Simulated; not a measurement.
**Polarisability and absorbance of two-dimensional MgBr2 (model structure)**

Aim: how much light one layer of MgBr2 (model structure) absorbs, and at which energies. The structure is a model built here, which may or may not match a known phase.

Main program and level: unnamed code; DFT, PBE, plane-wave PAW, default files, scalar-relativistic, independent-particle optical response without local fields.

## (1) Set-up

The cell holds 3 atoms: 2 Br and 1 Mg. Its edges and angles: a = 3.802 Å, b = 3.802 Å, c = 30.118 Å, α = 90.0°, β = 90.0°, γ = 120.0°. All I replaced by Br in a single layer of MgI2. Vacuum lies along c. The height across the vacuum is the one that the program set for its solve, not the one typed.

## (2) Relaxation

The structure was built or cut out here, so it is relaxed before any spectrum is computed.

This step: DFT, PBE, plane-wave PAW, default files, scalar-relativistic, relaxation.

Input file input.yaml:

```yaml
crystal:
  lattice:
    - [3.80208115, 0.0, 0.0]
    - [-1.90104057, 3.29269886, 0.0]
    - [0.0, 0.0, 19.44]
  atoms:
    - { symbol: Br, position: [0.0, 0.0, 0.58125559] }
    - { symbol: Br, position: [0.66666667, 0.33333333, 0.41874441] }
    - { symbol: Mg, position: [0.33333333, 0.66666667, 0.5] }
  periodic: [true, true, false]
kpoints:
  mp_grid: { grid: [8, 8, 1] }
scf:
  occupations: { method: fermi_dirac, width: 0.05 }
hamiltonian:
  xc: pbe
  pseudopotentials: { kind: paw }
output:
  forces: true
  stress: true
relax:
  f_tol: 0.02
  max_steps: 50
  cell: {}
```

On the command line:

```console
dft run input.yaml --threads 4 --pin off --max-ram 8192MiB --backend cpu --events-out ev --progress --plain --runs-dir out
```

Numbers of over 12 decimals in the logs are rounded to 6 here.

What it wrote:

```text
Warning: crystal.periodic: the lattice vector that does not repeat stood 0.000° off the slab's normal, 19.440 Å along it as the deck builds it. The run solves the slab on a vector along the normal, 30.118 Å long, with every atom where it was (on the deck's vector they left 16.28 Å outside them, and the widest stretch free of ions among them is 1.58 Å). A fractional position that the run reports is one of the run's ce [...]
crystal.periodic: the lattice vector that does not repeat stood 0.000° off the slab's normal, 19.440 Å along it as the deck builds it. The run solves the slab on a vector along the normal, 30.118 Å long, with every atom where it was (on the deck's vector they left 16.28 Å outside them, and the widest stretch free of ions among them is 1.58 Å). A fractional position that the run reports is one of the run's cell, which [...]
Engine: dft, x86_64-unknown-linux-gnu
Pseudopotentials: kind: paw
Pseudopotential: Br, paw, valence charge 7, recommended cutoff 420 eV (normal), Br.paw
Pseudopotential: Mg, paw, valence charge 10, recommended cutoff 420 eV (normal), Mg.paw
Functional definition: PBE
  parameter kappa = 0.804
  parameter beta = 0.066725
  exchange = pbe_x(kappa = kappa, mu = beta*pi^2/3)
  correlation = pbe_c(beta = beta)
Crystal: 3 atoms, lattice volume = 377.056 Å³
Basis set: ecut = 420 eV, 7385 PW (Γ), exchange–correlation on 54×54×432 points (8 copies of the dense FFT grid, shifted against one another)
Bands: 16, of which v1, the nominal top of the filled ones, is band 12 counted from 1 (11 counted from 0)
Symmetry: 12 space group operations
Space group: P-3m1 (ITA 164), of the structure as read, at distance tolerance 7.2e-5 Å
k-points: 10 of 64
Non-local potential: Br, projectors of the file, l = 0: 2, l = 1: 2, l = 2: 2
Non-local potential: Mg, projectors of the file, l = 0: 3, l = 1: 2, l = 2: 1
PAW form: soft (Blöchl's): semilocal exchange-correlation on the pseudo side does not see the compensation charge
PAW one-centre angular grid: Br, 110 points (default); XC on 64 Gauss nodes
PAW one-centre angular grid: Mg, 110 points (default); XC on 64 Gauss nodes
Initial density: superposition of atomic densities (neutral atoms: chi_scale 0, normalization atom), corrected by the library's trained network
Initial wavefunctions: pseudopotential atomic-orbital guess
Functional: x = pbe(κ = 0.804, μ = 0.219515), c = pbe(β = 0.066725)
SCF iter   1: F=—  HF=-7494.658561 eV  |F-HF|=—  |Δ(HF+E_count)|=         —  Δρ=3.52e-4  dr2=6.97e-4  ethr=1.77e-3  ⟨swp⟩=16.6  Hψ=1613  notcnv=0
preconditioner: auto → none  [insulator: Δε(μ)=4.671 eV  Ē_g=11.492 eV  σ=0.050 eV  W_gap=1.00  n_scr=16 (ndim 8)  ℏωp=7.6 eV  f_vac=0.764  D(μ)=0.00/eV (n_scr^D=0)  ε∞_Penn≈1.4]
SCF iter   2: F=—  HF=-7494.659592 eV  |F-HF|=—  |Δ(HF+E_count)|=   1.03e-3  Δρ=1.97e-4  dr2=3.36e-4  ethr=2.90e-6  ⟨swp⟩=3.4  Hψ=498  notcnv=0
SCF iter   3: F=—  HF=-7494.659646 eV  |F-HF|=—  |Δ(HF+E_count)|=   5.44e-5  Δρ=9.16e-5  dr2=5.65e-5  ethr=1.40e-6  ⟨swp⟩=2.5  Hψ=264  notcnv=0
SCF iter   4: F=—  HF=-7494.659759 eV  |F-HF|=—  |Δ(HF+E_count)|=   1.12e-4  Δρ=3.95e-5  dr2=6.33e-6  ethr=2.36e-7  ⟨swp⟩=2.8  Hψ=287  notcnv=0
SCF iter   5: F=—  HF=-7494.659787 eV  |F-HF|=—  |Δ(HF+E_count)|=   2.83e-5  Δρ=9.85e-6  dr2=2.88e-7  ethr=2.64e-8  ⟨swp⟩=2.9  Hψ=324  notcnv=0
SCF iter   6: F=-7494.659788 eV  HF=-7494.659788 eV  |F-HF|=5.29e-9  |Δ(HF+E_count)|=   1.31e-6  Δρ=1.59e-6  dr2=1.72e-8  ethr=4.17e-10  ⟨swp⟩=7.0  Hψ=737  notcnv=0
SCF 1 converged in 6 iterations: F = -7494.659788 eV  dr2 = 1.72e-8
  greatest PAW one-centre occupation: 1.000 electrons in one spin orbital (limit 2), on the Mg atom at site 2 (counted from 0), in its partial waves of l = 0
relax step   1: F+E_penalty+E_count = -7494.65978822 eV  Δ(F+E_penalty+E_count) = +0.000e0 eV  max|allowed force component| = 2.526e-1 eV/Å  Δτ_max = 0.0000 Å  P = +0.552 N/m  Ω = 377.056 Å³  fix = [c, alpha, beta]  reactions: c +0.000 N/m  (6 SCF iters, dr2 threshold 1.00e-7 eV, accepted)
Crystal: 3 atoms, lattice volume = 389.445 Å³
Basis set: ecut = 420 eV, 7661 PW (Γ), exchange–correlation on 54×54×432 points (8 copies of the dense FFT grid, shifted against one another)
Initial density: handed on by an earlier stage of this run
Initial wavefunctions: those handed on with the density
iter 1 solved again at ethr=9.87e-5 eV; its pass at ethr=3.10e-3 eV (dr2=2.37e-2 eV) is discarded
SCF iter   1: F=—  HF=-7494.675247 eV  |F-HF|=—  |Δ(HF+E_count)|=         —  Δρ=1.75e-3  dr2=2.46e-2  ethr=9.87e-5  ⟨swp⟩=2.4  Hψ=1425  notcnv=0
preconditioner: auto → none  [insulator: Δε(μ)=4.897 eV  Ē_g=11.636 eV  σ=0.050 eV  W_gap=1.00  n_scr=16 (ndim 8)  ℏωp=7.5 eV  f_vac=0.773  D(μ)=0.00/eV (n_scr^D=0)  ε∞_Penn≈1.4]
SCF iter   2: F=—  HF=-7494.669836 eV  |F-HF|=—  |Δ(HF+E_count)|=   5.41e-3  Δρ=7.91e-4  dr2=4.76e-3  ethr=9.87e-5  ⟨swp⟩=2.5  Hψ=263  notcnv=0
SCF iter   3: F=—  HF=-7494.668670 eV  |F-HF|=—  |Δ(HF+E_count)|=   1.17e-3  Δρ=4.01e-4  dr2=7.09e-4  ethr=1.98e-5  ⟨swp⟩=2.6  Hψ=259  notcnv=0
SCF iter   4: F=—  HF=-7494.668611 eV  |F-HF|=—  |Δ(HF+E_count)|=   5.88e-5  Δρ=1.42e-4  dr2=7.94e-5  ethr=2.95e-6  ⟨swp⟩=2.9  Hψ=274  notcnv=0
SCF iter   5: F=—  HF=-7494.668665 eV  |F-HF|=—  |Δ(HF+E_count)|=   5.37e-5  Δρ=3.36e-5  dr2=4.11e-6  ethr=3.31e-7  ⟨swp⟩=2.5  Hψ=233  notcnv=0
SCF iter   6: F=-7494.668666 eV  HF=-7494.668666 eV  |F-HF|=9.38e-8  |Δ(HF+E_count)|=   5.37e-7  Δρ=6.08e-6  dr2=1.67e-7  ethr=1.25e-9  ⟨swp⟩=5.5  Hψ=881  notcnv=0
SCF 2 converged in 6 iterations: F = -7494.668666 eV  dr2 = 1.67e-7
relax step   2: F+E_penalty+E_count = -7494.66866563 eV  Δ(F+E_penalty+E_count) = -8.877e-3 eV  max|allowed force component| = 3.206e-1 eV/Å  Δτ_max = 0.1194 Å  P = +0.780 N/m  Ω = 389.445 Å³  energy of the carried Pulay correction = -1.576e-4 eV  fix = [c, alpha, beta]  reactions: c +0.000 N/m  (6 SCF iters, dr2 threshold 3.00e-7 eV, accepted)
Crystal: 3 atoms, lattice volume = 387.460 Å³
Basis set: ecut = 420 eV, 7589 PW (Γ), exchange–correlation on 54×54×432 points (8 copies of the dense FFT grid, shifted against one another)
iter 1 solved again at ethr=1.83e-5 eV; its pass at ethr=3.10e-3 eV (dr2=4.40e-3 eV) is discarded
SCF iter   1: F=—  HF=-7494.685485 eV  |F-HF|=—  |Δ(HF+E_count)|=         —  Δρ=7.29e-4  dr2=4.67e-3  ethr=1.83e-5  ⟨swp⟩=3.1  Hψ=1287  notcnv=0
preconditioner: auto → none  [insulator: Δε(μ)=4.829 eV  Ē_g=11.558 eV  σ=0.050 eV  W_gap=1.00  n_scr=16 (ndim 8)  ℏωp=7.5 eV  f_vac=0.768  D(μ)=0.00/eV (n_scr^D=0)  ε∞_Penn≈1.4]
SCF iter   2: F=—  HF=-7494.684478 eV  |F-HF|=—  |Δ(HF+E_count)|=   1.01e-3  Δρ=3.42e-4  dr2=1.04e-3  ethr=1.83e-5  ⟨swp⟩=2.1  Hψ=257  notcnv=0
SCF iter   3: F=—  HF=-7494.684223 eV  |F-HF|=—  |Δ(HF+E_count)|=   2.55e-4  Δρ=1.77e-4  dr2=1.20e-4  ethr=4.33e-6  ⟨swp⟩=2.3  Hψ=231  notcnv=0
SCF iter   4: F=—  HF=-7494.684272 eV  |F-HF|=—  |Δ(HF+E_count)|=   4.95e-5  Δρ=4.58e-5  dr2=6.01e-6  ethr=5.02e-7  ⟨swp⟩=2.6  Hψ=256  notcnv=0
SCF iter   5: F=-7494.684273 eV  HF=-7494.684273 eV  |F-HF|=8.76e-8  |Δ(HF+E_count)|=   1.18e-6  Δρ=7.80e-6  dr2=2.74e-7  ethr=1.25e-9  ⟨swp⟩=6.0  Hψ=933  notcnv=0
SCF 3 converged in 5 iterations: F = -7494.684273 eV  dr2 = 2.74e-7
relax step   3: F+E_penalty+E_count = -7494.68427337 eV  Δ(F+E_penalty+E_count) = -1.561e-2 eV  max|allowed force component| = 4.126e-2 eV/Å  Δτ_max = 0.0500 Å  P = +0.389 N/m  Ω = 387.460 Å³  energy of the carried Pulay correction = -1.327e-4 eV  fix = [c, alpha, beta]  reactions: c +0.000 N/m  (5 SCF iters, dr2 threshold 3.00e-7 eV, accepted)
[...]
relax step   4: F+E_penalty+E_count = -7494.68570600 eV  Δ(F+E_penalty+E_count) = -1.433e-3 eV  max|allowed force component| = 1.058e-2 eV/Å  Δτ_max = 0.0012 Å  P = +0.206 N/m  Ω = 389.730 Å³  energy of the carried Pulay correction = -1.612e-4 eV  fix = [c, alpha, beta]  reactions: c +0.000 N/m  (4 SCF iters, dr2 threshold 2.19e-7 eV, accepted)
[...]
relax step   5: F+E_penalty+E_count = -7494.68633955 eV  Δ(F+E_penalty+E_count) = -6.336e-4 eV  max|allowed force component| = 1.987e-3 eV/Å  Δτ_max = 0.0035 Å  P = +0.007 N/m  Ω = 392.936 Å³  energy of the carried Pulay correction = -2.011e-4 eV  fix = [c, alpha, beta]  reactions: c +0.000 N/m  (5 SCF iters, dr2 threshold 6.12e-8 eV, accepted)
Initial wavefunctions: pseudopotential atomic-orbital guess (no wavefunctions were taken with the density)
iter 1 solved again at ethr=2.75e-6 eV; its pass at ethr=3.10e-3 eV (dr2=6.60e-4 eV) is discarded
SCF iter   1: F=—  HF=-7494.686297 eV  |F-HF|=—  |Δ(HF+E_count)|=         —  Δρ=1.82e-5  dr2=7.22e-8  ethr=2.75e-6  ⟨swp⟩=4.0  Hψ=2089  notcnv=0
eigensolver tolerance schedule: the retry pair's looser diagonalisation over-reported the residual by 9140.54 of it (diagonalisation noise at an unbounded share of the residual, at the tolerance the schedule requests for it); recorded, not acted on — ethr = c·dr2/N_el stays at c = 1.0e-1
preconditioner: auto → none  [insulator: Δε(μ)=4.767 eV  Ē_g=11.503 eV  σ=0.050 eV  W_gap=1.00  n_scr=16 (ndim 8)  ℏωp=7.5 eV  f_vac=0.769  D(μ)=0.00/eV (n_scr^D=0)  ε∞_Penn≈1.4]
SCF iter   2: F=—  HF=-7494.686456 eV  |F-HF|=—  |Δ(HF+E_count)|=   1.60e-4  Δρ=9.25e-6  dr2=1.98e-8  ethr=3.01e-10  ⟨swp⟩=5.4  Hψ=559  notcnv=0
SCF iter   3: F=—  HF=-7494.686509 eV  |F-HF|=—  |Δ(HF+E_count)|=   5.25e-5  Δρ=1.52e-6  dr2=3.92e-9  ethr=8.25e-11  ⟨swp⟩=3.5  Hψ=338  notcnv=0
SCF iter   4: F=—  HF=-7494.686513 eV  |F-HF|=—  |Δ(HF+E_count)|=   3.82e-6  Δρ=3.50e-7  dr2=7.46e-10  ethr=1.63e-11  ⟨swp⟩=3.6  Hψ=281  notcnv=0
SCF iter   5: F=—  HF=-7494.686513 eV  |F-HF|=—  |Δ(HF+E_count)|=   1.94e-7  Δρ=1.77e-7  dr2=4.49e-11  ethr=3.11e-12  ⟨swp⟩=2.8  Hψ=247  notcnv=0
SCF iter   6: F=-7494.686513 eV  HF=-7494.686513 eV  |F-HF|=5.94e-9  |Δ(HF+E_count)|=   5.06e-8  Δρ=6.34e-8  dr2=4.96e-12  ethr=1.00e-12  ⟨swp⟩=8.9  Hψ=909  notcnv=0
SCF 6 converged in 6 iterations: F = -7494.686513 eV  dr2 = 4.96e-12
relax step   6: F+E_penalty+E_count = -7494.68651295 eV  Δ(F+E_penalty+E_count) = -1.734e-4 eV  max|allowed force component| = 2.062e-3 eV/Å  Δτ_max = 0.0000 Å  P = +0.005 N/m  Ω = 392.936 Å³  fix = [c, alpha, beta]  reactions: c +0.000 N/m  stress off target by 5.18e-3 N/m on what of the cell is left free  SCF on the basis re-selected at this cell (its energy is not comparable with the rows above)  (6 SCF iters)
basis re-selected at this cell: Δ(F+E_penalty+E_count) = -1.734e-4 eV, ΔP = -0.002 N/m vs the last step (what re-selecting the basis moved, of the pressure what is left beyond the Pulay correction that the steps carried, after the strain that the cell walked since its last selection, with what the two solves' SCF thresholds leave and, on support functions, any second-order correction that the steps lacked; it is no m [...]
SCF converged after 6 iterations
Free energy (F): -7494.686513 eV
Harris-Foulkes:  -7494.686513 eV  (|F-HF|=5.94e-9)
Internal energy: -7494.686513 eV  (E = F + TS)
E sigma→0 (E₀):  -7494.686513 eV
Fermi energy:    -4.992889 eV
--- Per-component energies (eV) ---
  E_band       = -639.884565
  E_kinetic    = 343.255850
  E_local      = -26372.038746  (includes V_loc(G=0)·N_el)
  E_nonlocal   = 235.970320
  E_hartree    = 12725.233018
  E_xc         = -558.429286
  E_vxc        = -245.090335  (∫ρ·V_xc dr)
  E_paw        = -4786.291103  (= ΣΔE_a)
  E_vpaw       = -52.447755  (= ΣTr[D̂ρ^β])
  E_aug_tail   = -0.000006  (compensation charges beyond the density's cutoff)
  E_ewald      = 10917.613440
  E_smearing   = -0.000000  (= −TS)
  E_closure    = -0.000000  (closes the sum)
  Σ components = -7494.686513   (vs F -7494.686513, Δ=0.00e0)
--- Forces (eV/Å), atoms counted from 1 ---
  atom   1  Br    -0.00000000    -0.00000000    -0.00206194
  atom   2  Br     0.00000000     0.00000000     0.00206194
  atom   3  Mg     0.00000000     0.00000000     0.00000000
  max |Σ_I F_I| component: 9.25e-18 eV/Å
--- 2D stress c σ (N/m, compression-positive) ---
        0.005178       0.000000      -0.000000
        0.000000       0.005178      -0.000000
       -0.000000      -0.000000       0.000000
  P = ½ c Tr σ = 0.0052 N/m
--- Relaxed structure (5 steps of the walk, 5 accepted, 1 SCFs on fresh bases) ---
  F+E_penalty+E_count = -7494.68651295 eV   max|allowed force component| = 2.062e-3 eV/Å   (the final SCF, on the basis selected at the relaxed cell)
  cell:  # Å, volume = 392.9363 Å³
    - [3.881321, -2.946914735852809e-9, 0]
    - [-1.940661, 3.361323, 0]
    - [0, 0, 30.118435]
  atoms:
    - { symbol: Br, position: [-1.6100783345690293e-18, -8.050391667551699e-19, 0.372794] }
    - { symbol: Br, position: [0.666667, 0.333333, 0.272658] }
    - { symbol: Mg, position: [0.333333, 0.666667, 0.322726] }
```

Run time: 4.7 s. Hardware: 4 threads of Intel Xeon Platinum 8559C (Emerald Rapids), shared host; peak memory 0.64 GiB.

With the open boundary the program solves in a cell lengthened to 30.1 Å along the normal; volumes below are of that cell.

Step by step:

```
step  energy less that of the first step (eV)  largest force component (eV/Å)  volume (Å³)
   1                                   0.0000                          0.2526       377.06
   2                                  -0.0089                          0.3206       389.44
   3                                  -0.0245                          0.0413       387.46
   4                                  -0.0259                          0.0106       389.73
   5                                  -0.0266                          0.0020       392.94
  6*                                  -0.0267                          0.0021       392.94
```

Relaxation steps marked * repeat the geometry before them on a plane-wave basis chosen anew for their cell, so energy and pressure can jump there.

Forces are held to the 12 operations that the run works with; a distortion that breaks them can't arise in this run.

```
cell as run  before  after  change
      a (Å)   3.802  3.881  +2.1 %
      b (Å)   3.802  3.881  +2.1 %
```

The atoms that moved most (Å, along periodic axes as changes of fractional coordinates times the final cell, across vacuum about the mean position):

```
atom     dx     dy      dz  length
 Br2  0.000  0.000   0.072   0.072
 Br1  0.000  0.000  -0.072   0.072
```

The relaxed structure:

```cif
data_structure
_symmetry_space_group_name_H-M 'P 1'
_symmetry_Int_Tables_number 1
_cell_length_a 3.8813
_cell_length_b 3.8813
_cell_length_c 30.1184
_cell_angle_alpha 90.000
_cell_angle_beta 90.000
_cell_angle_gamma 120.000
_cell_volume 392.94
loop_
_atom_site_label
_atom_site_type_symbol
_atom_site_fract_x
_atom_site_fract_y
_atom_site_fract_z
_atom_site_occupancy
Br1 Br 0.00000 0.00000 0.37279 1
Br2 Br 0.66667 0.33333 0.27266 1
Mg3 Mg 0.33333 0.66667 0.32273 1
```

The relaxation ends with a largest force component of 0.0021 eV/Å.

## (3) Ground state and bands

The self-consistent density comes first; it also tells whether there is a gap, which decides the occupations and the need for a Drude term.

This step: DFT, PBE, plane-wave PAW, default files, scalar-relativistic, ground state.

The cell differs from the one that the last finished run ended in (c 30.118 → 18.020 Å).

Input file input.yaml:

```yaml
crystal:
  lattice:
    - [3.8813211263, -2.9e-09, 0.0]
    - [-1.9406605606, 3.3613226971, 0.0]
    - [0.0, 0.0, 18.02]
  atoms:
    - { symbol: Br, position: [0.0, 0.0, 0.5836837474] }
    - { symbol: Br, position: [0.6666666667, 0.3333333333, 0.4163162526] }
    - { symbol: Mg, position: [0.3333333333, 0.6666666667, 0.5] }
kpoints:
  mp_grid: { grid: [8, 8, 1] }
  band_path:
    path:
      - [0.0, 0.0, 0.0]
      - [0.5, 0.0, 0.0]
      - [0.33333333, 0.33333333, 0.0]
      - [0.0, 0.0, 0.0]
    npoints: 20
scf:
  occupations: { method: fermi_dirac, width: 0.05 }
  n_extra_bands: 7
hamiltonian:
  xc: pbe
  pseudopotentials: { kind: paw }
output:
  forces: true
  stress: true
  populations: true
  write_bands: true
```

What it wrote:

```text
[...]
Crystal: 3 atoms, lattice volume = 235.096 Å³
Basis set: ecut = 420 eV, 4645 PW (Γ), exchange–correlation on 54×54×250 points (8 copies of the dense FFT grid, shifted against one another)
Bands: 19, of which v1, the nominal top of the filled ones, is band 12 counted from 1 (11 counted from 0)
Symmetry: 12 space group operations
[...]
k-points: 10 of 64
[...]
SCF iter   1: F=—  HF=-7494.684753 eV  |F-HF|=—  |Δ(HF+E_count)|=         —  Δρ=3.95e-4  dr2=5.49e-4  ethr=1.77e-3  ⟨swp⟩=10.2  Hψ=1339  notcnv=0  defer=1
[...]
SCF iter   7: F=-7494.686511 eV  HF=-7494.686511 eV  |F-HF|=1.22e-10  |Δ(HF+E_count)|=   7.63e-9  Δρ=4.50e-7  dr2=6.49e-10  ethr=1.85e-10  ⟨swp⟩=5.6  Hψ=784  notcnv=0
SCF 1 converged in 7 iterations: F = -7494.686511 eV  dr2 = 6.49e-10
[...]
NSCF: frozen V_eff on 61 k-points
SCF converged after 7 iterations
an eigenvalue changed by more than its tolerance at an iteration that met the thresholds in force, so the SCF went on 1 time: the last check found none over its tolerance
Free energy (F): -7494.686511 eV
[...]
Internal energy: -7494.686511 eV  (E = F + TS)
E sigma→0 (E₀):  -7494.686511 eV
Fermi energy:    -1.622861 eV
[...]
--- Forces (eV/Å), atoms counted from 1 ---
  atom   1  Br     0.00000000     0.00000000    -0.00205425
  atom   2  Br     0.00000000     0.00000000     0.00205425
  atom   3  Mg     0.00000000     0.00000000     0.00000000
  max |Σ_I F_I| component: 1.85e-17 eV/Å
--- Stress (GPa, compression-positive) ---
        0.002916      -0.000000      -0.000000
       -0.000000       0.002916      -0.000000
        0.000000       0.000000      -0.004246
  P = ⅓ Tr σ = 0.0005 GPa (0.005 kbar)
--- Band table (eV; the first three rows and the last of 10) ---
  k-point 0: bands = [... 8 lower, -4.3607, -4.3607, -4.0465, -4.0465, 0.7205, 1.9747, 3.1270, 3.1331, ... 3 higher]
  k-point 1: bands = [... 8 lower, -4.4993, -4.4779, -4.3174, -4.0884, 1.2587, 2.5098, 3.2524, 3.2940, ... 3 higher]
  k-point 2: bands = [... 8 lower, -5.1117, -4.7750, -4.3411, -4.2214, 1.9575, 2.7048, 3.5330, 3.8925, ... 3 higher]
  k-point 9: bands = [... 8 lower, -6.0692, -5.5009, -4.6844, -4.5193, 2.2352, 4.0107, 4.1386, 4.9489, ... 3 higher]
--- Löwdin populations: 3 sites ---
  site symbol       q [e]
     0     Br      7.6135
     1     Br      7.6135
     2     Mg      8.5903
  spilling = 0.007615 (of n_electrons = 24.000000)
```

It took 1.6 s on 4 threads; peak memory 0.53 GiB; 5.6 s of CPU time.

This step gave:

* free energy: -7494.6865 eV
* Fermi energy: -1.623 eV
* gap by band count: 4.767 eV
* electrons: 24
* symmetry operations: 12
* gap on the k-mesh: 4.767 eV
* gap on the path: 4.767 eV
* least direct gap on the path: 4.767 eV

There is a gap, 4.77 eV on the path, so no carriers' term is needed.

The electronic bands at the labelled points (eV, zero at the Fermi level; v1 is the highest filled band, c1 the lowest empty one):

```
  point     v4     v3     v2     v1    c1    c2    c3    c4
      Γ  -2.74  -2.74  -2.42  -2.42  2.34  3.60  4.75  4.76
halfway  -3.49  -3.15  -2.72  -2.60  3.58  4.33  5.16  5.51
      M  -3.51  -3.47  -2.93  -2.80  3.01  4.39  5.02  6.27
halfway  -4.05  -3.63  -3.05  -2.87  3.58  5.15  5.54  6.34
      K  -4.64  -4.03  -2.98  -2.98  3.93  5.76  5.76  7.04
halfway  -3.85  -3.10  -2.97  -2.67  3.92  4.93  5.01  5.85
      Γ  -2.74  -2.74  -2.42  -2.42  2.34  3.60  4.75  4.76
```

(Continued in part 2 of 2.)

[Logs are printed without paths, hosts, clocks, repeated set-up lines and the standing remarks that a program may print on its own settings, such as how far it seeks lower states.]

[Hosts, paths, dates, database ids (printed as entryN), source tags and the programs' standing remarks are cut or masked in the printed files.]
